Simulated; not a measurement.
**How ZnSnO3 absorbs and reflects light**

What colour and refractive index does ZnSnO3 have at this level of theory?

Main program and level: unnamed code; DFT, PBE, plane-wave PAW, default files, scalar-relativistic, independent-particle optical response without local fields.

Report form: the programs' logs are mostly left out.

### 1. The structure

The structure is trigonal, space group R3c (No. 161). The conventional cell has a = 5.351 Å, b = 5.351 Å, c = 14.224 Å, α = 90.00°, β = 90.00°, γ = 120.00°. Nearest to Sn lie 6 O at 2.07 to 2.13 Å. Zn has 6 O at 2.03 to 2.36 Å nearest. Nearest to O lie 2 Zn at 2.03 to 2.36 Å and 2 Sn at 2.07 to 2.13 Å. Farther neighbours and most contacts between anions are not listed.

As a file:

```cif
data_structure
_symmetry_space_group_name_H-M 'P 1'
_symmetry_Int_Tables_number 1
_cell_length_a 5.6591
_cell_length_b 5.6591
_cell_length_c 5.6591
_cell_angle_alpha 56.428
_cell_angle_beta 56.428
_cell_angle_gamma 56.428
_cell_volume 117.57
loop_
_atom_site_label
_atom_site_type_symbol
_atom_site_fract_x
_atom_site_fract_y
_atom_site_fract_z
_atom_site_occupancy
Sn1 Sn 0.50184 0.50184 0.50184 1
Sn2 Sn 0.00184 0.00184 0.00184 1
Zn3 Zn 0.78407 0.78407 0.78407 1
Zn4 Zn 0.28407 0.28407 0.28407 1
O5 O 0.39277 0.10711 0.71281 1
O6 O 0.71281 0.39277 0.10711 1
O7 O 0.10711 0.71281 0.39277 1
O8 O 0.21281 0.60711 0.89277 1
O9 O 0.60711 0.89277 0.21281 1
O10 O 0.89277 0.21281 0.60711 1
```

### 2. Ground state and bands

First the ground state: is it a metal or has it a gap?

This step: DFT, PBE, plane-wave PAW, default files, scalar-relativistic, ground state.

Contents of input.yaml:

```yaml
crystal:
  lattice:
    - [2.6754450381, 1.5446689129, 4.7414820938]
    - [-2.6754450381, 1.5446689129, 4.7414820938]
    - [0.0, -3.0893378259, 4.7414820938]
  atoms:
    - { symbol: Sn, position: [0.501844, 0.501844, 0.501844] }
    - { symbol: Sn, position: [0.001844, 0.001844, 0.001844] }
    - { symbol: Zn, position: [0.784072, 0.784072, 0.784072] }
    - { symbol: Zn, position: [0.284072, 0.284072, 0.284072] }
    - { symbol: O, position: [0.392769, 0.107106, 0.712808] }
    - { symbol: O, position: [0.712808, 0.392769, 0.107106] }
    - { symbol: O, position: [0.107106, 0.712808, 0.392769] }
    - { symbol: O, position: [0.212808, 0.607106, 0.892769] }
    - { symbol: O, position: [0.607106, 0.892769, 0.212808] }
    - { symbol: O, position: [0.892769, 0.212808, 0.607106] }
kpoints:
  mp_grid: { grid: [5, 5, 5] }
  band_path:
    path:
      - [[0.0, 0.0, 0.0], [0.5, 0.0, 0.0], [0.5, 0.23742072, -0.23742072]]
      - [[0.76257928, 0.5, 0.23742072], [0.5, 0.5, 0.5], [0.0, 0.0, 0.0], [0.36871036, 0.0, -0.36871036]]
      - [[0.63128964, 0.36871036, 0.0], [0.5, 0.5, 0.0], [0.63128964, 0.63128964, 0.23742072], [0.5, 0.5, 0.5]]
      - [[0.5, 0.0, 0.0], [0.76257928, 0.36871036, 0.36871036]]
    npoints: 6
scf:
  occupations: { method: fermi_dirac, width: 0.05 }
  n_extra_bands: 14
hamiltonian:
  xc: pbe
  pseudopotentials: { kind: paw }
output:
  forces: true
  stress: true
  populations: true
  write_bands: true
```

On the command line:

```console
> dft run input.yaml --threads 4 --pin off --max-ram 8192MiB --backend cpu --events-out ev --progress --plain --runs-dir out
```

The job ended after 4.8 s (4 threads of Intel Xeon 6975P-C (Granite Rapids), shared host; peak memory 0.69 GiB).

Read-outs, printed or worked out from the files:

```
free energy                  : -22091.2302 eV
Fermi energy                 : 9.165 eV
gap by band count            : 1.070 eV
electrons                    : 88
symmetry operations          : 6
pressure                     : -0.7650 GPa
volume                       : 117.6 Å³
gap on the path              : 1.070 eV
least direct gap on the path : 1.070 eV
```

There is a gap, 1.07 eV on the path, so no carriers' term is needed. The cell is left with a pressure of -0.8 GPa and forces up to 0.03 eV/Å, as it stands unrelaxed at this level.

Electronic bands along the path, in eV, zero at the Fermi level; v1 is the highest filled band, c1 the lowest empty one:

| point | v4 | v3 | v2 | v1 | c1 | c2 | c3 | c4 |
| --- | --- | --- | --- | --- | --- | --- | --- | --- |
| Γ | -1.10 | -1.10 | -0.60 | -0.60 | 0.47 | 4.95 | 5.37 | 6.75 |
| halfway | -1.15 | -1.03 | -0.82 | -0.69 | 1.96 | 5.03 | 5.16 | 6.36 |
| L | -1.31 | -1.31 | -0.82 | -0.82 | 3.68 | 3.68 | 5.57 | 5.57 |
| halfway | -1.22 | -1.22 | -0.80 | -0.80 | 3.80 | 3.80 | 5.64 | 5.64 |
| B1 | -1.21 | -1.21 | -0.83 | -0.83 | 4.14 | 4.14 | 5.80 | 5.80 |
| jump to B | -1.21 | -1.21 | -0.83 | -0.83 | 4.14 | 4.14 | 5.80 | 5.80 |
| halfway | -1.20 | -1.20 | -0.88 | -0.88 | 3.93 | 3.93 | 6.19 | 6.19 |
| Z | -0.86 | -0.86 | -0.86 | -0.86 | 3.50 | 3.50 | 6.31 | 6.31 |
| halfway | -1.00 | -1.00 | -0.66 | -0.66 | 1.80 | 4.65 | 5.58 | 6.75 |
| Γ | -1.10 | -1.10 | -0.60 | -0.60 | 0.47 | 4.95 | 5.37 | 6.75 |
| halfway | -1.14 | -1.02 | -0.85 | -0.65 | 2.35 | 4.88 | 5.07 | 6.42 |
| X | -1.32 | -1.20 | -0.81 | -0.78 | 3.91 | 4.17 | 5.64 | 5.92 |
| jump to Q | -1.32 | -1.20 | -0.81 | -0.78 | 3.91 | 4.17 | 5.64 | 5.92 |
| halfway | -1.46 | -1.22 | -0.81 | -0.76 | 3.80 | 4.70 | 5.53 | 6.28 |
| F | -1.43 | -1.25 | -0.82 | -0.75 | 3.78 | 5.00 | 5.38 | 6.59 |
| halfway | -1.42 | -1.22 | -0.84 | -0.79 | 3.83 | 4.86 | 5.46 | 6.45 |
| P1 | -1.47 | -1.11 | -0.90 | -0.86 | 3.99 | 4.46 | 5.67 | 6.25 |
| halfway | -1.23 | -1.02 | -0.97 | -0.84 | 3.83 | 3.86 | 6.18 | 6.28 |
| Z | -0.86 | -0.86 | -0.86 | -0.86 | 3.50 | 3.50 | 6.31 | 6.31 |
| jump to L | -1.31 | -1.31 | -0.82 | -0.82 | 3.68 | 3.68 | 5.57 | 5.57 |
| halfway | -1.52 | -1.02 | -0.91 | -0.89 | 3.80 | 3.94 | 5.54 | 5.89 |
| P | -1.47 | -1.11 | -0.90 | -0.86 | 3.99 | 4.46 | 5.67 | 6.25 |

### 3. Spectrum

With the density converged, the vertical transitions are summed over the zone.

This step: DFT, PBE, plane-wave PAW, default files, scalar-relativistic, independent-particle optical response without local fields.

input.yaml, the sections that differ from step 2:

```yaml
kpoints:
  mp_grid: { grid: [5, 5, 5] }
scf:
  occupations: { method: fixed }
output:
  optics:
    e_range: [0, 14]
    de: 0.05
    sigma: 0.1
    nscf_kmesh: { grid: [6, 6, 6] }
    bands: { spectra_wanted_up_to: 14 }
# crystal, hamiltonian: as in step 2
```

It took 39 s on 4 threads; peak memory 1.7 GiB.

This step gave:

- electronic dielectric constant ε∞, mean over x, y and z (by symmetry where fewer were run): 5.188
- absorption onset, first axis (α over 10⁴ cm⁻¹, or the direct gap if that lies higher): 1.751 eV
- main peak of Im epsilon, first axis: 7.712 eV
- photocurrent from vertical transitions in a film 500 nm thick on a perfect mirror (two passes), AM1.5G, no front reflection, all carriers collected: 25.85 mA/cm²
- least direct gap on the mesh: 1.070 eV
- bands summed: 84
- spectra valid up to: 24.41 eV
- program's estimate of the k-sum error in Im epsilon: 0.14 %
- electrons in the f-sum: 36.29

The Im ε has structure finer than the step of the table below, so its rows give means over 0.25 eV, whole bins alone (the curve runs from 0 to 14 eV). Peaks (eV: height): E ∥ x or y 6.700: 4.84, 7.700: 5.60, 11.300: 4.04; E ∥ z 6.250: 4.12, 8.050: 3.74, 10.900: 4.13.

Table of Im ε by photon energy; means over each step:

| photon energy (eV) | E ∥ x or y | E ∥ z |
| --- | --- | --- |
| 0.75 | 9.8e-6 | 0 |
| 1.00 | 0.00724 | 1.7e-4 |
| 1.25 | 0.0534 | 0.00344 |
| 1.50 | 0.111 | 0.177 |
| 1.75 | 0.319 | 0.977 |
| 2.00 | 0.896 | 1.35 |
| 2.25 | 1.28 | 1.48 |
| 2.50 | 1.53 | 1.55 |
| 2.75 | 1.67 | 1.59 |
| 3.00 | 1.77 | 1.61 |
| 3.25 | 1.84 | 1.62 |
| 3.50 | 1.90 | 1.62 |
| 3.75 | 1.96 | 1.62 |
| 4.00 | 2.05 | 1.63 |
| 4.25 | 2.19 | 1.75 |
| 4.50 | 2.45 | 2.20 |
| 4.75 | 2.65 | 2.45 |
| 5.00 | 2.90 | 2.45 |
| 5.25 | 2.88 | 2.62 |
| 5.50 | 3.07 | 2.88 |
| 5.75 | 3.03 | 3.16 |
| 6.00 | 2.72 | 3.84 |
| 6.25 | 3.23 | 4.06 |
| 6.50 | 4.08 | 3.70 |
| 6.75 | 4.64 | 3.37 |
| 7.00 | 4.44 | 3.19 |
| 7.25 | 4.39 | 3.46 |
| 7.50 | 4.41 | 3.63 |
| 7.75 | 5.39 | 3.32 |
| 8.00 | 5.12 | 3.60 |
| 8.25 | 4.87 | 3.28 |
| 8.50 | 4.35 | 3.33 |
| 8.75 | 3.98 | 3.40 |
| 9.00 | 3.80 | 3.18 |
| 9.25 | 3.57 | 3.31 |
| 9.50 | 3.74 | 3.64 |
| 9.75 | 3.54 | 3.51 |
| 10.00 | 3.28 | 3.42 |
| 10.25 | 2.99 | 3.26 |
| 10.50 | 2.94 | 3.60 |
| 10.75 | 3.10 | 4.02 |
| 11.00 | 3.63 | 3.87 |
| 11.25 | 3.93 | 3.53 |
| 11.50 | 3.64 | 3.46 |
| 11.75 | 3.38 | 3.53 |
| 12.00 | 3.12 | 3.72 |
| 12.25 | 2.96 | 3.30 |
| 12.50 | 3.12 | 3.02 |
| 12.75 | 2.95 | 2.88 |
| 13.00 | 2.94 | 3.01 |
| 13.25 | 2.65 | 2.90 |
| 13.50 | 2.45 | 2.74 |
| 13.75 | 2.48 | 2.46 |

Re ε against photon energy:

| photon energy (eV) | E ∥ x or y | E ∥ z |
| --- | --- | --- |
| 0.0 | 5.24 | 5.09 |
| 0.5 | 5.29 | 5.14 |
| 1.0 | 5.46 | 5.32 |
| 1.5 | 5.81 | 6.03 |
| 2.0 | 6.31 | 5.75 |
| 2.5 | 5.90 | 5.28 |
| 3.0 | 5.58 | 5.04 |
| 3.5 | 5.40 | 4.93 |
| 4.0 | 5.38 | 5.03 |
| 4.5 | 5.42 | 5.42 |
| 5.0 | 5.14 | 4.97 |
| 5.5 | 4.95 | 4.86 |
| 6.0 | 4.88 | 4.66 |
| 6.5 | 5.35 | 3.33 |
| 7.0 | 4.22 | 3.36 |
| 7.5 | 4.31 | 3.11 |
| 8.0 | 2.70 | 3.01 |
| 8.5 | 1.54 | 2.83 |
| 9.0 | 1.43 | 2.42 |
| 9.5 | 1.57 | 2.41 |
| 10.0 | 1.21 | 2.02 |
| 10.5 | 1.59 | 2.48 |
| 11.0 | 1.81 | 1.22 |
| 11.5 | 0.666 | 1.21 |
| 12.0 | 0.537 | 0.799 |
| 12.5 | 0.652 | 0.531 |
| 13.0 | 0.373 | 0.628 |
| 13.5 | 0.281 | 0.172 |
| 14.0 | 0.197 | 0.227 |

Values under 1 per cm are given as 1. Absorption coefficient against photon energy:

```csv
photon energy (eV),E ∥ x or y (1/cm),E ∥ z (1/cm)
0.0,1,1
0.5,1,1
1.0,73.4,1.10
1.5,3293,2829
2.0,37227,56908
2.5,79556,84363
3.0,1.1e5,1.1e5
3.5,1.4e5,1.3e5
4.0,1.8e5,1.4e5
4.5,2.3e5,2.1e5
5.0,3.2e5,2.7e5
5.5,3.7e5,3.5e5
6.0,3.6e5,5.1e5
6.5,5.4e5,6.0e5
7.0,6.9e5,5.6e5
7.5,7.1e5,7.0e5
8.0,1.0e6,7.6e5
8.5,1.1e6,7.5e5
9.0,1.1e6,8.1e5
9.5,1.1e6,9.5e5
10.0,1.1e6,1.0e6
10.5,9.9e5,1.0e6
11.0,1.2e6,1.3e6
11.5,1.4e6,1.3e6
12.0,1.4e6,1.5e6
12.5,1.4e6,1.4e6
13.0,1.5e6,1.5e6
13.5,1.4e6,1.6e6
14.0,1.4e6,1.4e6
```

Table of refractive index n and extinction k by photon energy:

| photon energy (eV) | n, E ∥ x or y | k, E ∥ x or y | n, E ∥ z | k, E ∥ z |
| --- | --- | --- | --- | --- |
| 0.0 | 2.29 | 0 | 2.26 | 0 |
| 0.5 | 2.30 | 0 | 2.27 | 0 |
| 1.0 | 2.34 | 7.2e-4 | 2.31 | 1.1e-5 |
| 1.5 | 2.41 | 0.0217 | 2.46 | 0.0186 |
| 2.0 | 2.52 | 0.184 | 2.41 | 0.281 |
| 2.5 | 2.45 | 0.314 | 2.32 | 0.333 |
| 3.0 | 2.39 | 0.369 | 2.27 | 0.354 |
| 3.5 | 2.36 | 0.404 | 2.25 | 0.360 |
| 4.0 | 2.36 | 0.433 | 2.27 | 0.357 |
| 4.5 | 2.38 | 0.515 | 2.37 | 0.464 |
| 5.0 | 2.35 | 0.626 | 2.29 | 0.535 |
| 5.5 | 2.32 | 0.662 | 2.29 | 0.636 |
| 6.0 | 2.29 | 0.584 | 2.32 | 0.840 |
| 6.5 | 2.45 | 0.823 | 2.04 | 0.903 |
| 7.0 | 2.27 | 0.970 | 2.00 | 0.791 |
| 7.5 | 2.28 | 0.937 | 1.99 | 0.927 |
| 8.0 | 2.06 | 1.25 | 1.97 | 0.941 |
| 8.5 | 1.76 | 1.24 | 1.90 | 0.876 |
| 9.0 | 1.66 | 1.15 | 1.79 | 0.892 |
| 9.5 | 1.68 | 1.12 | 1.84 | 0.992 |
| 10.0 | 1.53 | 1.07 | 1.73 | 0.993 |
| 10.5 | 1.57 | 0.932 | 1.85 | 0.969 |
| 11.0 | 1.72 | 1.07 | 1.63 | 1.20 |
| 11.5 | 1.47 | 1.23 | 1.56 | 1.11 |
| 12.0 | 1.36 | 1.14 | 1.52 | 1.23 |
| 12.5 | 1.40 | 1.14 | 1.34 | 1.13 |
| 13.0 | 1.30 | 1.14 | 1.37 | 1.11 |
| 13.5 | 1.17 | 1.04 | 1.21 | 1.13 |
| 14.0 | 1.11 | 1.02 | 1.10 | 0.987 |

Table of loss function −Im 1/ε at q → 0 by energy loss; read off at these points:

```
energy loss (eV)  E ∥ x or y    E ∥ z
            0.50           0        0
            1.00      1.1e-4   1.8e-6
            1.50     0.00310  0.00251
            2.00      0.0228   0.0389
            2.50      0.0413   0.0510
            3.00      0.0516   0.0575
            3.50      0.0582   0.0601
            4.00      0.0617   0.0581
            4.50      0.0693   0.0643
            5.00      0.0840   0.0800
            5.50      0.0905   0.0908
            6.00      0.0862    0.105
            6.50      0.0900    0.150
            7.00       0.118    0.149
            7.50       0.116    0.158
            8.00       0.153    0.162
            8.50       0.204    0.174
            9.00       0.229    0.199
            9.50       0.226    0.191
           10.00       0.268    0.216
           10.20       0.281    0.215
           10.50       0.264    0.188
           11.00       0.219    0.233
           11.50       0.268    0.259
           12.00       0.313    0.255
           12.50       0.302    0.321
           13.00       0.332    0.315
           13.50       0.406    0.363
           14.00       0.439    0.457
```

Optical constants at common wavelengths, from n + ik = √ε:

| wavelength (nm) | n xy | k xy | R (%) xy | 1/α xy | n z | k z | R (%) z | 1/α z |
| --- | --- | --- | --- | --- | --- | --- | --- | --- |
| 1550 | 2.32 | 0.000 | 15.8 | over 1 mm | 2.29 | 0.000 | 15.3 | over 1 mm |
| 1064 | 2.36 | 0.007 | 16.3 | 11 µm | 2.33 | 0.000 | 16.0 | 314 µm |
| 800 | 2.42 | 0.025 | 17.3 | 2.5 µm | 2.49 | 0.047 | 18.2 | 1.3 µm |
| 450 | 2.42 | 0.347 | 18.0 | 103 nm | 2.29 | 0.346 | 16.3 | 103 nm |
| 365 | 2.36 | 0.396 | 17.6 | 73 nm | 2.25 | 0.360 | 15.9 | 81 nm |
| 308 | 2.36 | 0.435 | 17.8 | 56 nm | 2.28 | 0.358 | 16.2 | 69 nm |
| 248 | 2.35 | 0.626 | 19.1 | 32 nm | 2.29 | 0.535 | 17.6 | 37 nm |

Rows near the edge hang on the gap, which this functional as a rule makes too small, and phonon-assisted absorption is left out.

At 1064 nm the birefringence n(z) − n(x) is -0.024: the crystal is uniaxial negative at this level.

The f-sum over the summed bands holds 36.3 of the cell's 88 electrons outside the frozen cores, 32 of which lie in bands more than 12 eV below the Fermi level, whose transitions come at higher energies. Up to 14 eV the strength has a mean oscillator energy of 7.6 eV, and these transitions give 83 % of ε∞ − 1 along x; the rest comes from higher ones.

### 4. Static response with local fields

Perturbation theory gives the static response with local fields and the functional's kernel, and it needs no empty bands.

This step: DFT, PBE, plane-wave PAW, default files, scalar-relativistic, static field response by perturbation theory with local fields.

input.yaml, as its differences from that of step 3:

```diff
@@ -23,8 +23,2 @@
   pseudopotentials: { kind: paw }
-output:
-  optics:
-    e_range: [0, 14]
-    de: 0.05
-    sigma: 0.1
-    nscf_kmesh: { grid: [6, 6, 6] }
-    bands: { spectra_wanted_up_to: 14 }
+dielectric: {}
```

Wall time 44 s (4 threads); peak memory 1.4 GiB.

Numbers from this step:

* electronic dielectric constant ε∞, mean over x, y and z (by symmetry where fewer were run): 5.106

ε∞ with local fields:

```
5.15 0.00 0.00
0.00 5.15 0.00
0.00 0.00 5.02
```

Diagonal elements. Born, by row:

| atom | Z*xx (e) | Z*yy (e) | Z*zz (e) |
| --- | --- | --- | --- |
| Sn1 | 4.241 | 4.241 | 4.299 |
| Sn2 | 4.241 | 4.241 | 4.299 |
| Zn3 | 2.452 | 2.452 | 2.218 |
| Zn4 | 2.452 | 2.452 | 2.218 |
| O5 | -2.052 | -2.41 | -2.172 |
| O6 | -2.277 | -2.185 | -2.172 |
| O7 | -2.363 | -2.099 | -2.172 |
| O8 | -2.363 | -2.099 | -2.172 |
| O9 | -2.052 | -2.41 | -2.172 |
| O10 | -2.277 | -2.185 | -2.172 |

The principal values of the ε∞ with local fields are 5.02, 5.15 and 5.15.

### 5. What came out

```yaml
gap_on_the_path: 1.07 eV
least_direct_gap_on_the_path: 1.07 eV
electronic_dielectric_constant_eps_infinity_mean_over_x_y_and_z_by_symmetry_where_fewer_were_run_independent_particles: 5.19
absorption_onset_first_axis_alpha_over_1e4_cm_minus1_or_the_direct_gap_if_that_lies_higher: 1.75 eV
main_peak_of_im_epsilon_first_axis: 7.71 eV
photocurrent_from_vertical_transitions_in_a_film_500_nm_thick_on_a_perfect_mirror_two_passes_am1p5g_no_front_reflection_all_carriers_collected: 25.9 mA/cm²
electronic_dielectric_constant_eps_infinity_mean_over_x_y_and_z_by_symmetry_where_fewer_were_run_static_response_with_local_fields: 5.11
```

At this level (PBE, independent particles) ZnSnO3 has a mean ε∞ = 5.19 (5.11 with local fields) and n = 2.32 at 1550 nm (E ∥ x); absorption sets in near 1.8 eV, and Im ε peaks at 7.7 eV (E ∥ x). The gap on the path is direct, 1.07 eV. The absorption coefficient passes 10⁴ cm⁻¹ only at 1.75 eV, 0.68 eV above the least direct gap: the lowest transitions are weak or forbidden for this polarisation, or few states take part. Distinct maxima of Im ε, read by a parabola through the highest points, lie at 6.70 eV (4.8), 7.14 eV (4.7), 7.71 eV (5.6) and 11.31 eV (4.0) for E ∥ x or y. The static values by axis are 5.24 (xy), 5.09 (z). The f-sum over the summed bands holds 36.3 of the cell's 88 electrons outside the frozen cores, 32 of which lie in bands more than 12 eV below the Fermi level, whose transitions come at higher energies. Up to 14 eV the strength has a mean oscillator energy of 7.6 eV, and these transitions give 83 % of ε∞ − 1 along x; the rest comes from higher ones. At 1064 nm the birefringence n(z) − n(x) is -0.024: the crystal is uniaxial negative at this level. With local fields and the functional's kernel the static response is 5.11 against 5.19 for independent particles (-2 %). In the base spectrum excitons and phonon-assisted transitions are missing, and so are local fields; PBE gaps are as a rule too small, which pulls the onset down and ε∞ up. In the base run ε includes the program's bounded estimate of what the bands above those summed add. Spin-orbit coupling is left out although heavy atoms are present.

[Logs are printed without paths, hosts, clocks, repeated set-up lines and the standing remarks that a program may print on its own settings, such as how far it seeks lower states.]

[Hosts, paths, dates, database ids (printed as entryN), source tags and the programs' standing remarks are cut or masked in the printed files.]
